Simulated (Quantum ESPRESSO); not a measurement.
# ZrO2 (Cubic zirconia): modes at Γ and the response to a field, part 3 of 4

Which modes does ZrO2 (Cubic zirconia) have at the zone centre?

Quantum ESPRESSO 7.5; DFT LDA, scalar-relativistic, plane waves, GBRV ultrasoft pseudopotentials.

So far. Step 6 (Zone-centre analysis): The rule moves no optical mode by more than 0.3 cm⁻¹. Step 7 (The LO-TO splitting (1 0 0)): The field moves one mode, from 264 to 664 cm⁻¹; the others stay.

The database entry behind the starting cell differs from later determinations by our own check (about 0.5 % short), so it need not match the best structure at ambient conditions.

### 9. Linear response at Γ, volume × 0.94

It starts from a fresh copy of the ground state of step 8.

The input, ph.in:

```
phonons
&inputph
   prefix = 'x'
   outdir = './tmp'
   fildyn = 's.dyn'
   tr2_ph = 1.0d-18
   epsil = .true.
/
0.000000000000 0.000000000000 0.000000000000
```

Launch:

```sh
$ OMP_NUM_THREADS=1 mpirun -n 4 ph.x -nk 4 -in ph.in > ph.out
```

Log:

```text
[banners, grids, parts of the stress and lines that vanish by symmetry left out]
[banner, memory and clock lines left out]
Program PHONON v.7.5

     ./tmp/x.save/

     IMPORTANT: XC functional enforced from input :
     Exchange-correlation= PZ
                           (   1   1   0   0   0   0   0)
     Any further DFT definition will be discarded
     Please, verify this is what you really want

     G-vector sticks info

     Check: negative core charge=   -0.000002

     negative rho (up, down):  6.477E-02 0.000E+00
     Reading collected, re-writing distributed wavefunctions in ./tmp/

     Number and degeneracy of irreps per q-point
       N         xq(1)         xq(2)         xq(3)   N irreps
       1   0.000000000   0.000000000   0.000000000       3
        3   3   3

     Calculation of q =    0.0000000   0.0000000   0.0000000

     phonons

     bravais-lattice index     =            0
     lattice parameter (alat)  =       6.5828  a.u.
     unit-cell volume          =     201.7047 (a.u.)^3
     number of atoms/cell      =            3
     number of atomic types    =            2
     kinetic-energy cut-off    =      55.0000  Ry
     charge density cut-off    =     440.0000  Ry
     convergence threshold     =      1.0E-18
     beta                      =       0.7000
     number of iterations used =            4
     Exchange-correlation= PZ
                           (   1   1   0   0   0   0   0)

     celldm(1)=    6.58280  celldm(2)=    0.00000  celldm(3)=    0.00000
     celldm(4)=    0.00000  celldm(5)=    0.00000  celldm(6)=    0.00000

     crystal axes: (cart. coord. in units of alat)
               a(1) = ( -0.7071  0.0000  0.7071 )
               a(2) = (  0.0000  0.7071  0.7071 )
               a(3) = ( -0.7071  0.7071  0.0000 )

     reciprocal axes: (cart. coord. in units 2 pi/alat)
               b(1) = ( -0.7071 -0.7071  0.7071 )
               b(2) = (  0.7071  0.7071  0.7071 )
               b(3) = ( -0.7071  0.7071 -0.7071 )

     Atoms inside the unit cell:

     Cartesian axes

     site n.  atom      mass           positions (alat units)
        1  Zr     91.2240   tau(    1) = (    0.00000    0.00000    0.00000  )
        2  O      15.9990   tau(    2) = (   -1.06066    1.06066    1.06066  )
        3  O      15.9990   tau(    3) = (   -0.35355    0.35355    0.35355  )

     Computing dynamical matrix for
                    q = (   0.0000000   0.0000000   0.0000000 )

     49 Sym.Ops. (with q -> -q+G )

     G cutoff =  482.9628  (  31283 G-vectors)     FFT grid: ( 45, 45, 45)
     G cutoff =  241.4814  (  11017 G-vectors)  smooth grid: ( 32, 32, 32)
     number of k points=    29
                       cart. coord. in units 2pi/alat
        k(    1) = (   0.0000000   0.0000000   0.0000000), wk =   0.0039062
        k(    2) = (  -0.0883883   0.0883883  -0.0883883), wk =   0.0312500
        k(    3) = (  -0.1767767   0.1767767  -0.1767767), wk =   0.0312500
        [... further k-points left out ...]

     PseudoPot. # 1 for Zr read from file:
     ./pseudo/Zr.upf
     Pseudo is Ultrasoft + core correction, Zval = 12.0
     Using radial grid of  887 points,  6 beta functions with:
                l(1) =   0
                l(2) =   0
                l(3) =   1
                l(4) =   1
                l(5) =   2
                l(6) =   2
     Q(r) pseudized with  6 coefficients,  rinner =    1.200   1.200   1.200
                                                       1.200   1.200

     PseudoPot. # 2 for O  read from file:
     ./pseudo/O.upf
     Pseudo is Ultrasoft + core correction, Zval =  6.0
     Using radial grid of  737 points,  5 beta functions with:
                l(1) =   0
                l(2) =   0
                l(3) =   1
                l(4) =   1
                l(5) =   2
     Q(r) pseudized with  8 coefficients,  rinner =    0.900   0.900   0.900
                                                       0.900   0.900

     Mode symmetry, O_h (m-3m)  point group:

     Electric field:
     Dielectric constant
     Born effective charges as d Force / d E

     Atomic displacements:
     There are    3 irreducible representations

     Representation     1      3 modes -  To be done

     Representation     2      3 modes -  To be done

     Representation     3      3 modes -  To be done

     Alpha used in Ewald sum =   2.8000

     negative rho (up, down):  6.477E-02 0.000E+00

     Electric Fields Calculation

      iter #   1   av.it.:   6.9
      thresh= 1.000E-02 alpha_mix =  0.700 |ddv_scf|^2 =  2.379E-08

      iter #   2   av.it.:  12.6
      thresh= 1.542E-05 alpha_mix =  0.700 |ddv_scf|^2 =  7.096E-10

      iter #   3   av.it.:  12.6
      thresh= 2.664E-06 alpha_mix =  0.700 |ddv_scf|^2 =  3.092E-11

      iter #   4   av.it.:  12.8
      thresh= 5.560E-07 alpha_mix =  0.700 |ddv_scf|^2 =  8.232E-13

      iter #   5   av.it.:  12.6
      thresh= 9.073E-08 alpha_mix =  0.700 |ddv_scf|^2 =  1.489E-14

      iter #   6   av.it.:  12.2
      thresh= 1.220E-08 alpha_mix =  0.700 |ddv_scf|^2 =  3.094E-17

      iter #   7   av.it.:  12.8
      thresh= 5.562E-10 alpha_mix =  0.700 |ddv_scf|^2 =  1.310E-18

      iter #   8   av.it.:  13.0
      thresh= 1.145E-10 alpha_mix =  0.700 |ddv_scf|^2 =  4.956E-21

     End of electric fields calculation

          Dielectric constant in cartesian axis

          (       5.760209658       0.000000000       0.000000000 )
          (       0.000000000       5.760209658      -0.000000000 )
          (       0.000000000      -0.000000000       5.760209658 )

          Effective charges (d Force / dE) in cartesian axis without acoustic sum rule applied (asr)

           atom    1  Zr    Mean Z*:        5.76647
      Ex  (        5.76647        0.00000        0.00000 )
      Ey  (        0.00000        5.76647        0.00000 )
      Ez  (       -0.00000        0.00000        5.76647 )
           atom    2  O     Mean Z*:       -2.88253
      Ex  (       -2.88253       -0.00000       -0.00000 )
      Ey  (       -0.00000       -2.88253        0.00000 )
      Ez  (       -0.00000        0.00000       -2.88253 )
           atom    3  O     Mean Z*:       -2.88253
      Ex  (       -2.88253       -0.00000       -0.00000 )
      Ey  (       -0.00000       -2.88253        0.00000 )
      Ez  (       -0.00000       -0.00000       -2.88253 )

          Effective charges Sum: Mean:        0.00142
              0.00142       -0.00000       -0.00000
             -0.00000        0.00142        0.00000
             -0.00000        0.00000        0.00142

          Effective charges (d Force / dE) in cartesian axis with asr applied:
           atom    1  Zr    Mean Z*:        5.76600
      E*x (        5.76600        0.00000        0.00000 )
      E*y (        0.00000        5.76600       -0.00000 )
      E*z (        0.00000       -0.00000        5.76600 )
           atom    2  O     Mean Z*:       -2.88300
      E*x (       -2.88300       -0.00000       -0.00000 )
      E*y (       -0.00000       -2.88300        0.00000 )
      E*z (       -0.00000        0.00000       -2.88300 )
           atom    3  O     Mean Z*:       -2.88300
      E*x (       -2.88300       -0.00000       -0.00000 )
      E*y (       -0.00000       -2.88300        0.00000 )
      E*z (        0.00000       -0.00000       -2.88300 )

     Representation #   1 modes #   1   2   3

     Self-consistent Calculation

      iter #   1   av.it.:   7.0
      thresh= 1.000E-02 alpha_mix =  0.700 |ddv_scf|^2 =  8.069E-07

      iter #   2   av.it.:  12.7
      thresh= 8.983E-05 alpha_mix =  0.700 |ddv_scf|^2 =  2.289E-08

      iter #   3   av.it.:  12.4
      thresh= 1.513E-05 alpha_mix =  0.700 |ddv_scf|^2 =  9.993E-12

      iter #   4   av.it.:  13.1
      thresh= 3.161E-07 alpha_mix =  0.700 |ddv_scf|^2 =  9.860E-14

      iter #   5   av.it.:  12.6
      thresh= 3.140E-08 alpha_mix =  0.700 |ddv_scf|^2 =  1.802E-16

      iter #   6   av.it.:  12.7
      thresh= 1.342E-09 alpha_mix =  0.700 |ddv_scf|^2 =  4.343E-18

[...]
End of self-consistent calculation

     Convergence has been achieved

     Representation #   2 modes #   4   5   6

     Self-consistent Calculation

[...]
End of self-consistent calculation

     Convergence has been achieved

     Representation #   3 modes #   7   8   9

     Self-consistent Calculation

      iter #   1   av.it.:   7.9
      thresh= 1.000E-02 alpha_mix =  0.700 |ddv_scf|^2 =  8.162E-07

      iter #   2   av.it.:  12.9
      thresh= 9.034E-05 alpha_mix =  0.700 |ddv_scf|^2 =  5.339E-08

      iter #   3   av.it.:  12.9
      thresh= 2.311E-05 alpha_mix =  0.700 |ddv_scf|^2 =  2.972E-10

      iter #   4   av.it.:  12.7
      thresh= 1.724E-06 alpha_mix =  0.700 |ddv_scf|^2 =  1.688E-12

      iter #   5   av.it.:  12.7
      thresh= 1.299E-07 alpha_mix =  0.700 |ddv_scf|^2 =  1.664E-14

      iter #   6   av.it.:  13.0
      thresh= 1.290E-08 alpha_mix =  0.700 |ddv_scf|^2 =  1.018E-16

      iter #   7   av.it.:  13.2
      thresh= 1.009E-09 alpha_mix =  0.700 |ddv_scf|^2 =  5.209E-19

     End of self-consistent calculation

     Convergence has been achieved

     Number of q in the star =    1
     List of q in the star:
          1   0.000000000   0.000000000   0.000000000

          Dielectric constant in cartesian axis

          (       5.760209658       0.000000000       0.000000000 )
          (       0.000000000       5.760209658      -0.000000000 )
          (       0.000000000      -0.000000000       5.760209658 )

          Effective charges (d Force / dE) in cartesian axis without acoustic sum rule applied (asr)

           atom    1  Zr    Mean Z*:        5.76647
      Ex  (        5.76647        0.00000        0.00000 )
      Ey  (        0.00000        5.76647        0.00000 )
      Ez  (       -0.00000        0.00000        5.76647 )
           atom    2  O     Mean Z*:       -2.88253
      Ex  (       -2.88253       -0.00000       -0.00000 )
      Ey  (       -0.00000       -2.88253        0.00000 )
      Ez  (       -0.00000        0.00000       -2.88253 )
           atom    3  O     Mean Z*:       -2.88253
      Ex  (       -2.88253       -0.00000       -0.00000 )
      Ey  (       -0.00000       -2.88253        0.00000 )
      Ez  (       -0.00000       -0.00000       -2.88253 )

          Effective charges Sum: Mean:        0.00142
              0.00142       -0.00000       -0.00000
             -0.00000        0.00142        0.00000
             -0.00000        0.00000        0.00142

          Effective charges (d Force / dE) in cartesian axis with asr applied:
           atom    1  Zr    Mean Z*:        5.76600
      E*x (        5.76600        0.00000        0.00000 )
      E*y (        0.00000        5.76600       -0.00000 )
      E*z (        0.00000       -0.00000        5.76600 )
           atom    2  O     Mean Z*:       -2.88300
      E*x (       -2.88300       -0.00000       -0.00000 )
      E*y (       -0.00000       -2.88300        0.00000 )
      E*z (       -0.00000        0.00000       -2.88300 )
           atom    3  O     Mean Z*:       -2.88300
      E*x (       -2.88300       -0.00000       -0.00000 )
      E*y (       -0.00000       -2.88300        0.00000 )
      E*z (        0.00000       -0.00000       -2.88300 )

     Diagonalizing the dynamical matrix

     q = (    0.000000000   0.000000000   0.000000000 )

 **************************************************************************
     freq (    1) =      -0.285973 [THz] =      -9.539039 [cm-1]
     freq (    2) =      -0.285973 [THz] =      -9.539039 [cm-1]
     freq (    3) =      -0.285973 [THz] =      -9.539039 [cm-1]
     freq (    4) =       9.925496 [THz] =     331.078902 [cm-1]
     freq (    5) =       9.925496 [THz] =     331.078902 [cm-1]
     freq (    6) =       9.925496 [THz] =     331.078902 [cm-1]
     freq (    7) =      19.124679 [THz] =     637.930636 [cm-1]
     freq (    8) =      19.124679 [THz] =     637.930636 [cm-1]
     freq (    9) =      19.124679 [THz] =     637.930636 [cm-1]
 **************************************************************************

     Mode symmetry, O_h (m-3m)  point group:

     freq (   1-   3) =         -9.5  [cm-1]   --> T_1u G_15  G_4- I
     freq (   4-   6) =        331.1  [cm-1]   --> T_1u G_15  G_4- I
     freq (   7-   9) =        637.9  [cm-1]   --> T_2g G_25' G_5+ R
```

It took 78 s on 4 MPI ranks of AMD EPYC 7B13 (Zen 3), shared host; 5.2 min of CPU time.

Read from the output:

```
miss of the charge sum rule                                       : 0.001410 e
largest acoustic frequency at the zone centre before the sum rule : -9.54 cm⁻¹
highest optical zone-centre mode (no LO-TO term)                  : 637.9 cm⁻¹
lowest optical zone-centre mode                                   : 331.1 cm⁻¹
mean high-frequency dielectric constant                           : 5.760
largest Born charge in size (third of the trace)                  : 5.766 e
```

Born charge (rows field, columns displacement), before the sum rule (e), principal values of the symmetric part by kind of site:

| atom | atoms with these values | low | middle | high | mean |
| --- | --- | --- | --- | --- | --- |
| Zr1 | 1 | 5.77 | 5.77 | 5.77 | 5.77 |
| O2 | 2 | -2.88 | -2.88 | -2.88 | -2.88 |

In full for O2:

```
-2.88  0.00  0.00
 0.00 -2.88  0.00
 0.00  0.00 -2.88
```

High-frequency dielectric tensor:

```
5.76 0.00 0.00
0.00 5.76 0.00
0.00 0.00 5.76
```

The highest optical mode without the LO-TO term lies at 637.9 cm⁻¹, and the lowest at 331.1 cm⁻¹.

### 10. Self-consistent run for the response, volume × 0.97

The input, scf.in:

```
&control
   calculation = 'scf'
   prefix = 'x'
   outdir = './tmp'
   pseudo_dir = './pseudo'
   tprnfor = .true.
   tstress = .true.
/
&system
   ibrav = 0
   nat = 3
   ntyp = 2
   ecutwfc = 55.0
   ecutrho = 440.0
   occupations = 'fixed'
   nbnd = 14
/
&electrons
   conv_thr = 1.0d-12
   mixing_beta = 0.7
   electron_maxstep = 100
/
ATOMIC_SPECIES
 Zr     91.2240  Zr.upf
 O      15.9990  O.upf
CELL_PARAMETERS angstrom
    -2.489112154    0.000000000    2.489112154
     0.000000000    2.489112154    2.489112154
    -2.489112154    2.489112154    0.000000000
ATOMIC_POSITIONS crystal
 Zr     0.000000000   0.000000000   0.000000000
 O      0.750000000   0.750000000   0.750000000
 O      0.250000000   0.250000000   0.250000000
K_POINTS automatic
 8 8 8 0 0 0
```

Launch:

```sh
$ OMP_NUM_THREADS=1 mpirun -n 4 pw.x -nk 4 -in scf.in > scf.out
```

Log:

```text
[banners, grids, parts of the stress and lines that vanish by symmetry left out]
[banner, memory and clock lines left out]
Program PWSCF v.7.5

[...]
kinetic-energy cutoff     =      55.0000  Ry
     charge density cutoff     =     440.0000  Ry
     scf convergence threshold =      1.0E-12
[...]
Exchange-correlation= SLA  PZ   NOGX NOGC
                           (   1   1   0   0   0   0   0)
[...]
48 Sym. Ops., with inversion, found
[...]
number of k points=    29
[...]
End of self-consistent calculation
[...]
highest occupied, lowest unoccupied level (ev):    13.0114   16.4376
!    total energy              =    -164.35843652 Ry
[...]
convergence has been achieved in  16 iterations
[...]
atom    1 type  1   force =    -0.00000000    0.00000000   -0.00000000
     atom    2 type  2   force =    -0.00000000   -0.00000000    0.00000000
     atom    3 type  2   force =    -0.00000000   -0.00000000   -0.00000000
     Total force =     0.000000     Total SCF correction =     0.000000
[...]
total   stress  (Ry/bohr**3)                   (kbar)     P=       85.69
[...]
XML data file, charge density, pseudopotentials, collected wavefunctions
```

It took 6.4 s on 4 MPI ranks; 25 s of CPU time.

This step gave:

```yaml
volume_per_atom: 10.28 Å³
pressure: 8.569 GPa
gap_on_the_k_mesh: 3.426 eV
```

### 11. Zone-centre response, volume × 0.97

It starts from a fresh copy of the ground state of step 10.

ph.in is that of step 9.

Launch:

```sh
$ OMP_NUM_THREADS=1 mpirun -n 4 ph.x -nk 4 -in ph.in > ph.out
```

Log:

```text
[banners, grids, parts of the stress and lines that vanish by symmetry left out]
[banner, memory and clock lines left out]
Program PHONON v.7.5

[...]
Exchange-correlation= PZ
                           (   1   1   0   0   0   0   0)
[...]
kinetic-energy cut-off    =      55.0000  Ry
     charge density cut-off    =     440.0000  Ry
     convergence threshold     =      1.0E-18
[...]
Exchange-correlation= PZ
                           (   1   1   0   0   0   0   0)
[...]
q = (   0.0000000   0.0000000   0.0000000 )
     49 Sym.Ops. (with q -> -q+G )
     G cutoff =  493.1847  (  32455 G-vectors)     FFT grid: ( 45, 45, 45)
     G cutoff =  246.5924  (  11575 G-vectors)  smooth grid: ( 32, 32, 32)
     number of k points=    29
[...]
Mode symmetry, O_h (m-3m)  point group:
[...]
Dielectric constant
[...]
End of electric fields calculation
          Dielectric constant in cartesian axis
[...]
Effective charges Sum: Mean:        0.00146
[...]
Effective charges (d Force / dE) in cartesian axis with asr applied:
           atom    1  Zr    Mean Z*:        5.75308
[...]
atom    2  O     Mean Z*:       -2.87654
[...]
atom    3  O     Mean Z*:       -2.87654
[...]
q = (    0.000000000   0.000000000   0.000000000 )
[...]
freq (    1) =      -0.261666 [THz] =      -8.728223 [cm-1]
     freq (    2) =      -0.261666 [THz] =      -8.728223 [cm-1]
     freq (    3) =      -0.261666 [THz] =      -8.728223 [cm-1]
     freq (    4) =       8.919899 [THz] =     297.535789 [cm-1]
     freq (    5) =       8.919899 [THz] =     297.535789 [cm-1]
     freq (    6) =       8.919899 [THz] =     297.535789 [cm-1]
     freq (    7) =      18.259743 [THz] =     609.079456 [cm-1]
     freq (    8) =      18.259743 [THz] =     609.079456 [cm-1]
     freq (    9) =      18.259743 [THz] =     609.079456 [cm-1]
[...]
Mode symmetry, O_h (m-3m)  point group:
     freq (   1-   3) =         -8.7  [cm-1]   --> T_1u G_15  G_4- I
     freq (   4-   6) =        297.5  [cm-1]   --> T_1u G_15  G_4- I
     freq (   7-   9) =        609.1  [cm-1]   --> T_2g G_25' G_5+ R
```

Wall time 82 s (4 MPI ranks); 5.4 min of CPU time.

Numbers from this step:

- miss of the charge sum rule: 0.001450 e
- largest acoustic frequency at the zone centre before the sum rule: -8.73 cm⁻¹
- highest optical zone-centre mode (no LO-TO term): 609.1 cm⁻¹
- lowest optical zone-centre mode: 297.5 cm⁻¹
- mean high-frequency dielectric constant: 5.778
- largest Born charge in size (third of the trace): 5.754 e

Born charge (rows field, columns displacement), before the sum rule (e), principal values of the symmetric part by kind of site:

| atom | atoms with these values | low | middle | high | mean |
| --- | --- | --- | --- | --- | --- |
| Zr1 | 1 | 5.75 | 5.75 | 5.75 | 5.75 |
| O2 | 2 | -2.88 | -2.88 | -2.88 | -2.88 |

In full for Zr1:

```
5.75 0.00 0.00
0.00 5.75 0.00
0.00 0.00 5.75
```

The highest optical mode without the LO-TO term lies at 609.1 cm⁻¹, -28.8 from the run before, and the lowest at 297.5 cm⁻¹.

### 12. Ground state, volume × 1.03

scf.in: that of step 10 with these lines changed.

```diff
@@ -26,5 +26,5 @@
 CELL_PARAMETERS angstrom
-    -2.489112154    0.000000000    2.489112154
-     0.000000000    2.489112154    2.489112154
-    -2.489112154    2.489112154    0.000000000
+    -2.539410800    0.000000000    2.539410800
+     0.000000000    2.539410800    2.539410800
+    -2.539410800    2.539410800    0.000000000
 ATOMIC_POSITIONS crystal
```

Launch:

```sh
$ OMP_NUM_THREADS=1 mpirun -n 4 pw.x -nk 4 -in scf.in > scf.out
```

Log:

```text
[banners, grids, parts of the stress and lines that vanish by symmetry left out]
[banner, memory and clock lines left out]
Program PWSCF v.7.5

[...]
kinetic-energy cutoff     =      55.0000  Ry
     charge density cutoff     =     440.0000  Ry
     scf convergence threshold =      1.0E-12
[...]
Exchange-correlation= SLA  PZ   NOGX NOGC
                           (   1   1   0   0   0   0   0)
[...]
48 Sym. Ops., with inversion, found
[...]
number of k points=    29
[...]
End of self-consistent calculation
[...]
highest occupied, lowest unoccupied level (ev):    11.9929   15.2634
!    total energy              =    -164.35867696 Ry
[...]
convergence has been achieved in  16 iterations
[...]
atom    1 type  1   force =     0.00000000    0.00000000   -0.00000000
     atom    2 type  2   force =    -0.00000000    0.00000000    0.00000000
     atom    3 type  2   force =    -0.00000000   -0.00000000   -0.00000000
     Total force =     0.000000     Total SCF correction =     0.000000
[...]
total   stress  (Ry/bohr**3)                   (kbar)     P=      -77.13
[...]
XML data file, charge density, pseudopotentials, collected wavefunctions
```

Wall time 6.7 s (4 MPI ranks).

Numbers from this step:

```yaml
volume_per_atom: 10.92 Å³
pressure: -7.713 GPa
gap_on_the_k_mesh: 3.271 eV
```

(Part 3 of 4 ends here.)

[Host names and launcher messages were left out of these logs when they were recorded.]

[Logs are printed without paths, hosts, clocks, repeated set-up lines and the standing remarks that a program may print on its own settings, such as how far it seeks lower states.]

[Hosts, paths, dates, database ids (printed as entryN), source tags and the programs' standing remarks are cut or masked in the printed files.]
